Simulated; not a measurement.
## Free carriers and the phonons of Ge (Fd-3m, 2 atoms in the cell)

Aim: how far do free carriers move the optical modes of Ge (Fd-3m, 2 atoms in the cell)?

Main program and level: unnamed code; DFT LDA, scalar-relativistic, plane waves, PAW; PAW set soft_1.

Report form: the programs' logs are mostly left out.

### Step 1. The structure

Symmetry: Fd-3m, No. 227, cubic system. Conventional cell: a = 5.658 Å, b = 5.658 Å, c = 5.658 Å, α = 90.00°, β = 90.00°, γ = 90.00°. Nearest to Ge lie 4 Ge at 2.45 Å.

### Step 2. Relaxation

The cell and atoms are relaxed, since residual forces and stress would shift the frequencies.

input.yaml reads:

```yaml
crystal:
  lattice:
    - [0.0, 2.82891, 2.82891]
    - [2.82891, 0.0, 2.82891]
    - [2.82891, 2.82891, 0.0]
  atoms:
    - { symbol: Ge, position: [0.5, 0.5, 0.5] }
    - { symbol: Ge, position: [0.75, 0.75, 0.75] }
kpoints:
  mp_grid: { grid: [14, 14, 14] }
hamiltonian:
  xc: lda
  pseudopotentials: { kind: paw, paw: { folder: soft_1 }, xc_functional: pbe }
scf:
  occupations: { method: gaussian, width: 0.1 }
output:
  forces: true
  stress: true
  eigenvalues: true
  write_density: true
  write_potential: true
  elf: true
  volumetric_format: npy
relax:
  adjacent_minimum: "off"
  f_tol: 0.005
  max_steps: 80
  cell: { stress_tol: 0.05 }
```

On the command line:

```bash
dft run input.yaml --threads 8 --pin off --max-ram 16384MiB --backend cpu --events-out ev --progress --plain --runs-dir out
```

Wall time 3.6 s (8 threads of Intel Xeon at 2.70GHz, shared host); peak memory 0.46 GiB; 20 s of CPU time.

Step by step:

```
step  energy less that of the first step (eV)  largest force component (eV/Å)  pressure (GPa)  volume (Å³)
   1                                   0.0000                          0.0000           -1.32        45.28
   2                                  -0.0036                          0.0000           -0.26        44.58
   3                                  -0.0038                          0.0000            0.01        44.41
  4*                                  -0.0036                          0.0000            0.01        44.41
```

Relaxation steps marked * repeat the geometry before them on a plane-wave basis chosen anew for their cell, so energy and pressure can jump there.

Forces are held to the 48 operations that the run works with; a distortion that breaks them can't arise in this run.

| conventional cell, symmetrised | before | after | change |
| --- | --- | --- | --- |
| a (Å) | 5.658 | 5.621 | -0.6 % |
| b (Å) | 5.658 | 5.621 | -0.6 % |
| c (Å) | 5.658 | 5.621 | -0.6 % |
| volume (Å³/atom) | 22.64 | 22.20 | -1.9 % |

The relaxed structure:

```
Ge
1.0
     0.00000    2.81071    2.81071
     2.81071    0.00000    2.81071
     2.81071    2.81071    0.00000
Ge
2
Direct
  0.50000 0.50000 0.50000
  0.75000 0.75000 0.75000
```

This step gave:

```
pressure          : 0.007991 GPa
volume per atom   : 22.20 Å³
gap on the k-mesh : 0 eV
```

Valence density in the ac plane of a cell with a along [110], b along [-110] and c along [001] of the cube at fractional y = 0.000, with atoms of Ge within 0.2 Å of it. It is the smooth field of the valence electrons, not physical close to the nuclei.

Values in e/Å³, 8 rows by 16 columns, each cell a mean:
```
10  1  0  0  0  0  0  6 10  1  0  0  0  0  0  6
 0  0  0  0  0  0  0  0  0  0  0  0  0  0  0  0
 0  0  0  0  0  0  0  0  0  0  0  0  0  0  0  0
 0  0  0  0  0  0  0  0  0  0  0  0  0  0  0  0
 0  0  0  0  1  0  0  0  0  0  0  0  1  0  0  0
 0  0  1 10 18  1  0  0  0  0  1 10 18  1  0  0
 1  0  1  6 11  1  0  0  1  0  1  6 11  1  0  0
18  2  0  0  0  0  1 11 18  2  0  0  0  0  1 11
```
Columns run along a (7.9 Å), rows up along c (5.6 Å), edges of the conventional cell, whose origin can differ from the input's. Atoms in or near the plane, at fractional coordinates: Ge at (0.00, 0.00), Ge at (0.50, 0.00), Ge at (0.25, 0.25), Ge at (0.75, 0.25).

ELF in the ac plane of a cell with a along [110], b along [-110] and c along [001] of the cube at fractional y = 0.000, with atoms of Ge within 0.2 Å of it. It is the smooth field of the valence electrons, not physical close to the nuclei.

Values, 8 rows by 16 columns, each cell a mean:
```
0.28 0.40 0.40 0.22 0.18 0.34 0.42 0.31 0.28 0.40 0.40 0.22 0.18 0.34 0.42 0.31
0.43 0.35 0.17 0.04 0.03 0.11 0.30 0.42 0.43 0.35 0.17 0.04 0.03 0.11 0.30 0.42
0.14 0.09 0.04 0.03 0.03 0.03 0.07 0.13 0.14 0.09 0.04 0.03 0.03 0.03 0.07 0.13
0.02 0.03 0.10 0.19 0.21 0.14 0.05 0.02 0.02 0.03 0.10 0.19 0.21 0.14 0.05 0.02
0.04 0.15 0.35 0.44 0.44 0.39 0.23 0.06 0.04 0.15 0.35 0.44 0.44 0.39 0.23 0.06
0.26 0.42 0.44 0.27 0.29 0.38 0.45 0.30 0.26 0.42 0.44 0.27 0.29 0.38 0.45 0.30
0.47 0.64 0.59 0.33 0.29 0.50 0.68 0.52 0.47 0.64 0.59 0.33 0.29 0.50 0.68 0.52
0.32 0.43 0.64 0.52 0.48 0.63 0.54 0.28 0.32 0.43 0.64 0.52 0.48 0.63 0.54 0.28
```
Columns run along a (7.9 Å), rows up along c (5.6 Å), edges of the conventional cell, whose origin can differ from the input's. Atoms in or near the plane, at fractional coordinates: Ge at (0.00, 0.00), Ge at (0.50, 0.00), Ge at (0.25, 0.25), Ge at (0.75, 0.25).

Electrostatic potential energy in the ac plane of a cell with a along [110], b along [-110] and c along [001] of the cube at fractional y = 0.000, with atoms of Ge within 0.2 Å of it. With pseudopotentials it is smooth inside the atoms' cores, unlike the true potential.

Ten even steps from '_' (-14 eV) to '@' (12 eV), each cell a mean:
```
..__::##@@@@@@%%++____..__::##@@@@@@%%++____
__..++%%@@@@@@@@##--____..++%%@@@@@@@@##--__
++**%%@@@@@@@@@@%%##++++**%%@@@@@@@@@@%%##++
%%@@@@@@@@@@@@@@@@@@%%%%@@@@@@@@@@@@@@@@@@%%
@@@@@@@@@@@@@@@@@@@@@@@@@@@@@@@@@@@@@@@@@@@@
@@@@@@@@@@@@@@@@@@@@@@@@@@@@@@@@@@@@@@@@@@@@
@@@@@@@@@@@@@@@@@@@@@@@@@@@@@@@@@@@@@@@@@@@@
@@@@@@@@%%%%%%@@@@@@@@@@@@@@@@%%%%%%@@@@@@@@
@@@@@@%%++====##%%@@@@@@@@@@%%++====##%%@@@@
@@@@%%==______::##@@@@@@@@%%==______::##@@@@
@@@@##..__....__++%%@@@@@@##..__....__++%%@@
##%%##..__....__++%%%%##%%##..__....__++%%%%
::==**==______::**++--::==**==______::**++--
____--**++--==**++..______--**++--==**++..__
::__..##%%%%%%%%==__..::__..##%%%%%%%%==__..
```
Columns run along a (7.9 Å; values clipped at the 3rd and 97th percentile), rows up along c (5.6 Å), edges of the conventional cell, whose origin can differ from the input's. Atoms in or near the plane, at fractional coordinates: Ge at (0.00, 0.00), Ge at (0.50, 0.00), Ge at (0.25, 0.25), Ge at (0.75, 0.25).

In this step the volume went from 22.64 to 22.20 Å³/atom.

### Step 3. Tight relaxation

Phonons need small forces and stress, so the relaxation is finished with tight tolerances on 16×16×16 k points.

input.yaml reads:

```yaml
crystal:
  lattice:
    - [0.0, 2.8107112928, 2.8107112928]
    - [2.8107112928, 0.0, 2.8107112928]
    - [2.8107112928, 2.8107112928, 0.0]
  atoms:
    - { symbol: Ge, position: [0.5, 0.5, 0.5] }
    - { symbol: Ge, position: [0.75, 0.75, 0.75] }
kpoints:
  mp_grid: { grid: [16, 16, 16] }
hamiltonian:
  xc: lda
  pseudopotentials: { kind: paw, paw: { folder: soft_1 }, xc_functional: pbe }
scf:
  occupations: { method: methfessel_paxton, width: 0.2 }
output:
  forces: true
  stress: true
  eigenvalues: true
relax:
  adjacent_minimum: "off"
  f_tol: 0.001
  max_steps: 60
  cell: { stress_tol: 0.01 }
```

It took 2.4 s on 8 threads; peak memory 0.47 GiB.

Little changed from the start: no atom moved by 0.005 Å and no cell edge by 0.1 %.

Numbers from this step:

- pressure: 0.008865 GPa

The forces vanish by symmetry and the pressure is 0.009 GPa, within the tolerances set. The cell now holds 22.20 Å³/atom.

### Step 4. Ground state of a member: no carriers

The cell of the neutral crystal is kept with no carriers. The bands are sampled on 30×30×30 points with Fermi-Dirac filling of 0.03 eV.

input.yaml, the sections that differ from step 3:

```yaml
kpoints:
  mp_grid: { grid: [30, 30, 30] }
scf:
  occupations: { method: fermi_dirac, width: 0.03 }
# crystal, hamiltonian, output: as in step 3
# relax: removed
```

Run time: 5.1 s. Hardware: 8 threads; peak memory 0.78 GiB; 32 s of CPU time.

The forces vanish by symmetry.

### Step 5. Modes of this member: no carriers

The force constants come from the linear response of the density to a displacement.

The zone-centre modes follow for no carriers.

input.yaml, as its differences from that of step 4:

```diff
@@ -16,4 +16,4 @@
 output:
-  forces: true
-  stress: true
   eigenvalues: true
+phonons:
+  method: dfpt
```

The job ended after 65 s (8 threads; peak memory 4.5 GiB).

Numbers from this step:

```yaml
sum_rule_residual_before_enforcement: 7.88e-5 eV/Å²
point_group: m-3m
highest_optical_mode_at_the_zone_centre_no_lo_to_term: 292.8 cm⁻¹
lowest_optical_zone_centre_mode: 292.8 cm⁻¹
```

Patterns of degenerate modes are one choice out of their space. Modes at Γ:

```
mode  frequency (cm⁻¹)  symmetry
   1               0.0  acoustic
   2               0.0  acoustic
   3               0.0  acoustic
   4             292.8       T2g
   5             292.8       T2g
   6             292.8       T2g
```

Displacements in mode 6 (292.8 cm⁻¹), the largest set to 1:
```
Ge1  0.00  0.00  1.00
Ge2  0.00  0.00 -1.00
```

The optical mode lies at 292.8 cm⁻¹.

The highest mode in this list at Γ lies at 292.8 cm⁻¹.

### Step 6. Ground state of a member: 15 × 10²⁰ electrons per cm³

The cell of the neutral crystal is kept with 15 × 10²⁰ electrons per cm³, balanced by a uniform background. The bands are sampled on 30×30×30 points with Fermi-Dirac filling of 0.03 eV.

input.yaml, as its differences from that of step 5:

```diff
@@ -8,2 +8,3 @@
     - { symbol: Ge, position: [0.75, 0.75, 0.75] }
+total_charge: -0.066615
 kpoints:
@@ -16,4 +17,4 @@
 output:
+  forces: true
+  stress: true
   eigenvalues: true
-phonons:
-  method: dfpt
```

Elapsed: 5.6 s, on 8 threads; peak memory 0.79 GiB; 36 s of CPU time.

The forces vanish by symmetry.

### Step 7. Zone-centre modes of the member: 15 × 10²⁰ electrons per cm³

The zone-centre modes follow for 15 × 10²⁰ electrons per cm³.

input.yaml, as its differences from that of step 6:

```diff
@@ -17,4 +17,4 @@
 output:
-  forces: true
-  stress: true
   eigenvalues: true
+phonons:
+  method: dfpt
```

Elapsed: 64 s, on 8 threads; peak memory 4.7 GiB.

Numbers from this step:

| Property | Result |
| --- | --- |
| sum-rule residual before enforcement | 2.08e-5 eV/Å² |
| highest optical mode at the zone centre (no LO-TO term) | 284.4 cm⁻¹ |
| lowest optical zone-centre mode | 284.4 cm⁻¹ |

Patterns of degenerate modes are one choice out of their space. Modes at Γ:

| mode | frequency (cm⁻¹) | symmetry |
| --- | --- | --- |
| 1 | 0.0 | acoustic |
| 2 | 0.0 | acoustic |
| 3 | 0.0 | acoustic |
| 4 | 284.4 | T2g |
| 5 | 284.4 | T2g |
| 6 | 284.4 | T2g |

The optical mode lies at 284.4 cm⁻¹.

Between step 5 and this run (carriers 15 × 10²⁰ cm⁻³) the value for the highest optical mode at the zone centre (no LO-TO term) moves from 293 cm⁻¹ to 284 cm⁻¹ (-3 %).

### Step 8. A check on a coarser mesh: 2 × 10²⁰ electrons per cm³

To see what the mesh is worth, the run for 2 × 10²⁰ electrons per cm³ is repeated on 24×24×24 points.

input.yaml, as its differences from that of step 7:

```diff
@@ -8,5 +8,5 @@
     - { symbol: Ge, position: [0.75, 0.75, 0.75] }
-total_charge: -0.066615
+total_charge: -0.008882
 kpoints:
-  mp_grid: { grid: [30, 30, 30] }
+  mp_grid: { grid: [24, 24, 24] }
 hamiltonian:
```

Run time: 35 s. Hardware: 8 threads; peak memory 2.6 GiB.

Numbers from this step:

| Item | Value |
| --- | --- |
| sum-rule residual before enforcement | 1.38e-5 eV/Å² |
| highest optical mode at the zone centre (no LO-TO term) | 291.4 cm⁻¹ |
| lowest optical zone-centre mode | 291.4 cm⁻¹ |

The highest mode comes at 291.4 cm⁻¹, against 291.5 cm⁻¹ on 30×30×30 points.

### Step 9. A check on a coarser mesh: 10 × 10²⁰ electrons per cm³

To see what the mesh is worth, the run for 10 × 10²⁰ electrons per cm³ is repeated on 24×24×24 points.

input.yaml, as its differences from that of step 8:

```diff
@@ -8,3 +8,3 @@
     - { symbol: Ge, position: [0.75, 0.75, 0.75] }
-total_charge: -0.008882
+total_charge: -0.04441
 kpoints:
```

Elapsed: 33 s, on 8 threads; peak memory 2.7 GiB.

Numbers from this step:

```
sum-rule residual before enforcement                    : 8.18e-6 eV/Å²
highest optical mode at the zone centre (no LO-TO term) : 289.5 cm⁻¹
lowest optical zone-centre mode                         : 289.5 cm⁻¹
```

The highest mode comes at 289.5 cm⁻¹, against 288.0 cm⁻¹ on 30×30×30 points.

### Step 10. All members side by side

The members are set side by side, also those not shown above.

Electrons count positive and holes negative; without the LO-TO term; modes are tracked from the neutral crystal by their patterns, and those within 0.3 cm⁻¹ of each other stand once; the cell of the neutral crystal is kept and the atoms are relaxed where symmetry leaves them free; all runs use 30×30×30 k points and Fermi-Dirac smearing of 0.03 eV. Optical modes along the series:

| carriers (10²⁰ cm⁻³) | mode 4 T2g (cm⁻¹) |
| --- | --- |
| 0 | 292.8 |
| 1 | 292.3 |
| 2 | 291.5 |
| 4 | 292 |
| 6 | 291.2 |
| 10 | 288 |
| 15 | 284.4 |

### Step 11. Outcome

```json
{"members": "7", "mode": "mode 4 T2g", "its frequency without carriers": "292.82 cm⁻¹", "its frequency at 15 × 10²⁰ cm⁻³": "284.37 cm⁻¹"}
```

**Reading.** At 15 × 10²⁰ electrons per cm³ the optical mode has moved by -8.45 cm⁻¹ from 292.82 cm⁻¹. At 2 and 10 × 10²⁰ cm⁻³ the coarser mesh moves the optical modes by up to 1.47 cm⁻¹, a measure of the error left by the mesh there. The response is adiabatic: the carriers follow the ions at once. Where they cannot, as for a zone-centre mode faster than their scattering, measured shifts differ, and line shapes are not given here. The background stands for dopants without their size, scattering or local bonds, and the cell is that of the neutral crystal, although carriers also change the volume at rest, which would shift the modes as well. With no gap at this level, the filling puts some electrons and holes into the neutral crystal too. These are harmonic frequencies of a static lattice, with warm electrons: anharmonic shifts, linewidths and thermal expansion are left out. The PAW files were made for PBE; the program adapts parts of them to the functional of the run, but their partial waves stay those of PBE, an approximation that was not tested in this session. Only the zone centre was solved, so an instability at another wavevector cannot show here.

[Logs are printed without paths, hosts, clocks, repeated set-up lines and the standing remarks that a program may print on its own settings, such as how far it seeks lower states.]

[Hosts, paths, dates, database ids (printed as entryN), source tags and the programs' standing remarks are cut or masked in the printed files.]
